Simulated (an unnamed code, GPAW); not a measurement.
# Polarisability and absorbance of two-dimensional SnO2 (model structure)

Aim: how much light one layer of SnO2 (model structure) absorbs, and at which energies. The structure is a model built here, which may or may not match a known phase. The cell is first relaxed with the unnamed code.

Program: GPAW 26.7.0. Level of theory: DFT, PBE, plane-wave PAW (GPAW data sets), scalar-relativistic, RPA, optical limit. Results are calculated unless marked as measured.

This is a report of a sequence of runs, with most program output left out.

## Step 1: Set-up

The cell holds 3 atoms: 1 Sn and 2 O. Cell: a = 2.936 Å, b = 2.936 Å, c = 28.469 Å, α = 90.0°, β = 90.0°, γ = 120.0°. All S replaced by O in a single layer of SnS2. Vacuum lies along c. The height across the vacuum is the one that the program set for its solve, not the one typed.

## Step 2: Relaxation

The structure was built or cut out here, so it is relaxed before any spectrum is computed.

This step: DFT, PBE, plane-wave PAW, default files, scalar-relativistic, relaxation (unnamed code).

input.yaml

```yaml
crystal:
  lattice:
    - [2.9364644975, 0.0, 0.0]
    - [-1.4682322488, 2.5430528522, 0.0]
    - [0.0, 0.0, 18.92206428]
  atoms:
    - { symbol: Sn, position: [0.0, 0.0, 0.5] }
    - { symbol: O, position: [0.6666666667, 0.3333333333, 0.56168202] }
    - { symbol: O, position: [0.3333333333, 0.6666666667, 0.43831798] }
  periodic: [true, true, false]
kpoints:
  mp_grid: { grid: [9, 9, 1] }
scf:
  occupations: { method: fermi_dirac, width: 0.05 }
hamiltonian:
  xc: pbe
output:
  forces: true
  stress: true
relax:
  f_tol: 0.02
  max_steps: 50
  cell: {}
```

Launch:

```console
dft run input.yaml --threads 1 --pin off --max-ram 4096MiB --backend cpu --events-out ev --progress --plain --runs-dir out
```

Wall time 23 s (1 thread of Arm Neoverse V2, shared host); peak memory 0.43 GiB.

With the open boundary the program solves in a cell lengthened to 28.5 Å along the normal; volumes below are of that cell.

The steps of the relaxation:

| step | energy less that of the first step (eV) | largest force component (eV/Å) | volume (Å³) |
| --- | --- | --- | --- |
| 1 | 0.0000 | 0.2821 | 212.59 |
| 2 | -0.6675 | 0.0275 | 233.88 |
| 3 | -0.8140 | 0.0645 | 249.31 |
| 4 | -0.8161 | 0.0262 | 252.04 |
| 5 | -0.8160 | 0.0050 | 252.28 |
| 6* | -0.9038 | 0.0147 | 252.28 |
| 7 | -0.9078 | 0.0003 | 255.96 |
| 8 | -0.9073 | 0.0002 | 256.75 |
| 9* | -0.9112 | 0.0000 | 256.75 |

Relaxation steps marked * repeat the geometry before them on a plane-wave basis chosen anew for their cell, so energy and pressure can jump there.

The run keeps the 12 symmetry operations that it works with, so distortions that break them were not tested.

| cell as run | before | after | change |
| --- | --- | --- | --- |
| a (Å) | 2.936 | 3.227 | +9.9 % |
| b (Å) | 2.936 | 3.227 | +9.9 % |

The atoms that moved most (Å, along periodic axes as changes of fractional coordinates times the final cell, across vacuum about the mean position):

| atom | dx | dy | dz | length |
| --- | --- | --- | --- | --- |
| O3 | 0.000 | 0.000 | 0.155 | 0.155 |
| O2 | 0.000 | 0.000 | -0.155 | 0.155 |

The relaxed structure:

```xyz
3
Lattice="3.2270 0.0000 0.0000 -1.6135 2.7947 0.0000 0.0000 0.0000 28.4686" Properties=species:S:1:pos:R:3
Sn    0.0000    0.0000    9.4610
O     1.6135    0.9316   10.4729
O     0.0000    1.8631    8.4491
```

The relaxation ends with a largest force component of 3.7e-5 eV/Å.

## Step 3: Ground state

The self-consistent density comes first; it also tells whether there is a gap, which decides the occupations and the need for a Drude term.

This step: DFT, PBE, plane-wave PAW (GPAW data sets), scalar-relativistic, ground state (GPAW 26.7.0).

The cell differs from the one that the last finished run ended in (c 28.469 → 18.922 Å).

gs.py

```python
from ase import Atoms
from ase.dft.bandgap import bandgap
from gpaw import GPAW, PW, FermiDirac

atoms = Atoms(['Sn', 'O', 'O'],
              cell=[[3.227029244289, 0.000000000029, 0.000000000000],
                    [-1.613514622170, 2.794689304295, 0.000000000000],
                    [0.000000000000, 0.000000000000, 18.922064280000]],
              scaled_positions=[[0.000000000000, 1.000000000000, 0.500000000000],
                                [0.666666666667, 0.333333333333, 0.553476945600],
                                [0.333333333333, 0.666666666667, 0.446523054400]],
              pbc=[True, True, False])
atoms.calc = GPAW(mode=PW(450), xc='PBE', kpts={'size': (8, 8, 1), 'gamma': True},
                  occupations=FermiDirac(0.05), maxiter=150, txt='gs.txt')
print('energy (eV)', atoms.get_potential_energy())
print('Fermi level (eV)', atoms.calc.get_fermi_level())
print('valence electrons', atoms.calc.get_number_of_electrons())
print('gap (eV)', bandgap(atoms.calc, output=None)[0])
print('direct gap (eV)', bandgap(atoms.calc, direct=True, output=None)[0])
atoms.calc.write('gs.gpw')
```

Launch:

```console
OMP_NUM_THREADS=1 python gs.py
```

Numbers from this step:

| Property | Result |
| --- | --- |
| energy | -17.15 eV |
| Fermi energy | -4.289 eV |
| gap on the k-mesh | 2.595 eV |
| direct gap on the mesh | 3.169 eV |
| electrons | 26 |

There is a gap, 2.59 eV on this mesh (points off the mesh can give less), so no carriers' term is needed.

## Step 4: Bands for the response

At the fixed density, many empty bands are solved on the mesh of the response, since the spectrum sums over them.

This step: DFT, PBE, plane-wave PAW (GPAW data sets), scalar-relativistic, bands at fixed density (GPAW 26.7.0).

nscf.py

```python
from ase.dft.bandgap import bandgap
from gpaw import GPAW, FermiDirac

calc = GPAW('gs.gpw').fixed_density(kpts={'size': (24, 24, 1), 'gamma': True}, nbands=52, convergence={'bands': 46},
                                    occupations=FermiDirac(0.001), txt='nscf.txt')
print('gap (eV)', bandgap(calc, output=None)[0])
print('direct gap (eV)', bandgap(calc, direct=True, output=None)[0])
print('top band over the Fermi level (eV)', min(calc.get_eigenvalues(kpt=k)[45] for k in range(len(calc.get_ibz_k_points()))) - calc.get_fermi_level())
calc.write('full.gpw', mode='all')
```

Launch:

```console
OMP_NUM_THREADS=1 python nscf.py
```

Read-outs, printed or worked out from the files:

- direct gap on the mesh: 3.159 eV

## Step 5: Dielectric function, RPA

Transitions between filled and empty bands, summed over the zone, give the optical response, so mesh, band count and broadening shape it.

The induced potential is part of this response.

This step: DFT, PBE, plane-wave PAW (GPAW data sets), scalar-relativistic, RPA, optical limit (GPAW 26.7.0).

df.py

```python
from gpaw.response.df import DielectricFunction

df = DielectricFunction('full.gpw', frequencies={'type': 'nonlinear', 'domega0': 0.03, 'omega2': 8},
                        ecut=30,
                        eta=0.2,
                        nbands=46,
                        truncation='2D',
                        txt='df.txt')
for direction in ['x', 'z']:
    df.get_polarizability(xc='RPA', direction=direction, filename=f'df_{direction}.csv')
```

Launch:

```console
OMP_NUM_THREADS=1 python df.py
```

Numbers from this step:

| Item | Value |
| --- | --- |
| static polarisability along x | 1.245 Å |
| strongest absorbance peak | 7.841 eV |
| peak absorbance | 12.74 % |

Some rows of df_x.csv (energy; Re and Im without local fields; Re and Im with them):

```text
0.000000, 1.302760, 0.000000, 1.244490, 0.000000
0.555532, 1.311903, 0.006705, 1.253256, 0.006430
1.143969, 1.343093, 0.014973, 1.283185, 0.014378
1.768324, 1.407073, 0.027344, 1.344696, 0.026330
2.431988, 1.531267, 0.052207, 1.464560, 0.050535
3.138794, 1.814163, 0.154268, 1.739512, 0.151035
3.893091, 1.970383, 0.962033, 1.885220, 0.948198
4.699832, 1.451188, 1.034519, 1.354813, 1.013756
5.564682, 1.308140, 0.964819, 1.187788, 0.929005
6.494155, 1.670431, 1.308001, 1.526773, 1.197860
7.495775, 1.873635, 2.420194, 1.736509, 2.160115
8.578281, -0.623854, 1.995083, -0.503085, 1.848591
9.751884, -0.740328, 1.247115, -0.554253, 1.299030
11.028587, -0.099190, 0.713216, -0.099351, 0.655603
12.422601, -0.113558, 1.155857, 0.008897, 1.052186
13.950874, -0.430526, 0.722618, -0.367219, 0.709876
15.633783, -0.598740, 0.539106, -0.541268, 0.588851
17.496047, -0.336857, 0.340929, -0.302411, 0.348613
19.567954, -0.406931, 0.255170, -0.384544, 0.301558
```

Values under the direct gap are tails of Lorentzian lines. Absorbance of the free sheet, E ∥ x against photon energy; read off at these points:

| photon energy (eV) | absorbance of the free sheet, E ∥ x (%) |
| --- | --- |
| 0.00 | 0 |
| 0.50 | 0.00184 |
| 1.00 | 0.00780 |
| 1.50 | 0.0196 |
| 2.00 | 0.0416 |
| 2.50 | 0.0868 |
| 3.00 | 0.215 |
| 3.50 | 0.866 |
| 4.00 | 2.49 |
| 4.50 | 2.84 |
| 5.00 | 2.94 |
| 5.50 | 3.21 |
| 6.00 | 3.12 |
| 6.50 | 4.73 |
| 7.00 | 5.98 |
| 7.50 | 9.37 |
| 7.85 | 12.7 |
| 8.00 | 12.2 |
| 8.50 | 9.66 |
| 9.00 | 7.38 |
| 9.50 | 7.48 |
| 10.00 | 5.57 |
| 10.50 | 4.08 |
| 11.00 | 4.39 |
| 11.50 | 4.57 |
| 12.00 | 6.47 |
| 12.50 | 7.78 |
| 13.00 | 7.97 |
| 13.25 | 8.31 |
| 13.50 | 7.64 |
| 14.00 | 5.92 |
| 14.50 | 7.11 |
| 14.87 | 7.45 |
| 15.00 | 7.31 |
| 15.50 | 5.74 |
| 16.00 | 4.75 |
| 16.50 | 3.91 |
| 17.00 | 3.60 |
| 17.50 | 3.74 |
| 18.00 | 4.42 |
| 18.50 | 4.72 |
| 19.00 | 4.35 |
| 19.50 | 3.68 |

The Im polarisability per area has structure finer than the step of the table below, so its rows give means over 1 eV, whole bins alone (the curve runs from 0 to 19.9 eV). Peaks (eV: height): E ∥ x 7.8: 2.94, 13.3: 1.08.

Values under the direct gap are tails of Lorentzian lines. Im polarisability per area against photon energy; means over each step:

| photon energy (eV) | E ∥ x (Å) | E ∥ z (Å) |
| --- | --- | --- |
| 1 | 0.0125 | 4.8e-4 |
| 2 | 0.0342 | 0.00129 |
| 3 | 0.148 | 0.00720 |
| 4 | 0.890 | 0.0187 |
| 5 | 0.989 | 0.0246 |
| 6 | 0.938 | 0.0170 |
| 7 | 1.49 | 0.0164 |
| 8 | 2.57 | 0.0494 |
| 9 | 1.50 | 0.0784 |
| 10 | 0.969 | 0.0710 |
| 11 | 0.661 | 0.0688 |
| 12 | 0.877 | 0.0819 |
| 13 | 1.05 | 0.0882 |
| 14 | 0.779 | 0.0812 |
| 15 | 0.780 | 0.0905 |
| 16 | 0.496 | 0.130 |
| 17 | 0.354 | 0.188 |
| 18 | 0.397 | 0.227 |
| 19 | 0.371 | 0.287 |

Re polarisability per area against photon energy:

| photon energy (eV) | E ∥ x (Å) | E ∥ z (Å) |
| --- | --- | --- |
| 0.0 | 1.24 | 0.227 |
| 0.5 | 1.25 | 0.227 |
| 1.0 | 1.27 | 0.228 |
| 1.5 | 1.31 | 0.229 |
| 2.0 | 1.38 | 0.232 |
| 2.5 | 1.48 | 0.236 |
| 3.0 | 1.66 | 0.242 |
| 3.5 | 1.95 | 0.243 |
| 4.0 | 1.75 | 0.241 |
| 4.5 | 1.37 | 0.240 |
| 5.0 | 1.20 | 0.240 |
| 5.5 | 1.18 | 0.236 |
| 6.0 | 1.29 | 0.232 |
| 6.5 | 1.52 | 0.249 |
| 7.0 | 1.51 | 0.264 |
| 7.5 | 1.73 | 0.282 |
| 8.0 | 0.209 | 0.275 |
| 8.5 | -0.522 | 0.280 |
| 9.0 | -0.425 | 0.260 |
| 9.5 | -0.346 | 0.245 |
| 10.0 | -0.674 | 0.256 |
| 10.5 | -0.243 | 0.250 |
| 11.0 | -0.109 | 0.254 |
| 11.5 | 0.0336 | 0.267 |
| 12.0 | 0.213 | 0.268 |
| 12.5 | -0.0200 | 0.265 |
| 13.0 | -0.176 | 0.261 |
| 13.5 | -0.444 | 0.265 |
| 14.0 | -0.345 | 0.280 |
| 14.5 | -0.282 | 0.291 |
| 15.0 | -0.487 | 0.314 |
| 15.5 | -0.542 | 0.333 |
| 16.0 | -0.535 | 0.342 |
| 16.5 | -0.458 | 0.368 |
| 17.0 | -0.393 | 0.330 |
| 17.5 | -0.302 | 0.347 |
| 18.0 | -0.287 | 0.363 |
| 18.5 | -0.338 | 0.347 |
| 19.0 | -0.380 | 0.325 |
| 19.5 | -0.387 | 0.306 |

## Step 6: Results

| Property | Result |
| --- | --- |
| static polarisability along x | 1.24 Å |
| strongest absorbance peak | 7.84 eV |
| peak absorbance | 12.7 % |

At this level (PBE, RPA) the SnO2 sheet has a static in-plane polarisability of 1.24 Å and absorbs 0.1 % of green light at normal incidence. In the base run the highest peak of the absorbance is 12.7 % of normally incident light, at 7.84 eV (E ∥ x, up to 20 eV). On the mesh the gap is 2.59 eV and the least direct gap 3.16 eV, so on this mesh the band edges lie at different points. Excitons and phonon-assisted transitions are missing; PBE gaps are as a rule too small, which pulls the onset down and the polarisability up. Spin-orbit coupling is left out although heavy atoms are present. The sum runs over mesh points, so small or evenly spaced maxima can still be ripples of the mesh. GPAW gives the polarisability directly, with the Coulomb interaction cut off across the sheet. In this version of GPAW the matrix elements of the optical limit are incomplete, which can lower ε − 1 by up to a tenth where first-row anions or d states rule, and shift it by more in d metals.

[Machine, clock and banner lines and Python warnings are left out of the logs.]

[Logs are printed without paths, hosts, clocks, repeated set-up lines and the standing remarks that a program may print on its own settings, such as how far it seeks lower states.]

[Hosts, paths, dates, database ids (printed as entryN), source tags and the programs' standing remarks are cut or masked in the printed files.]
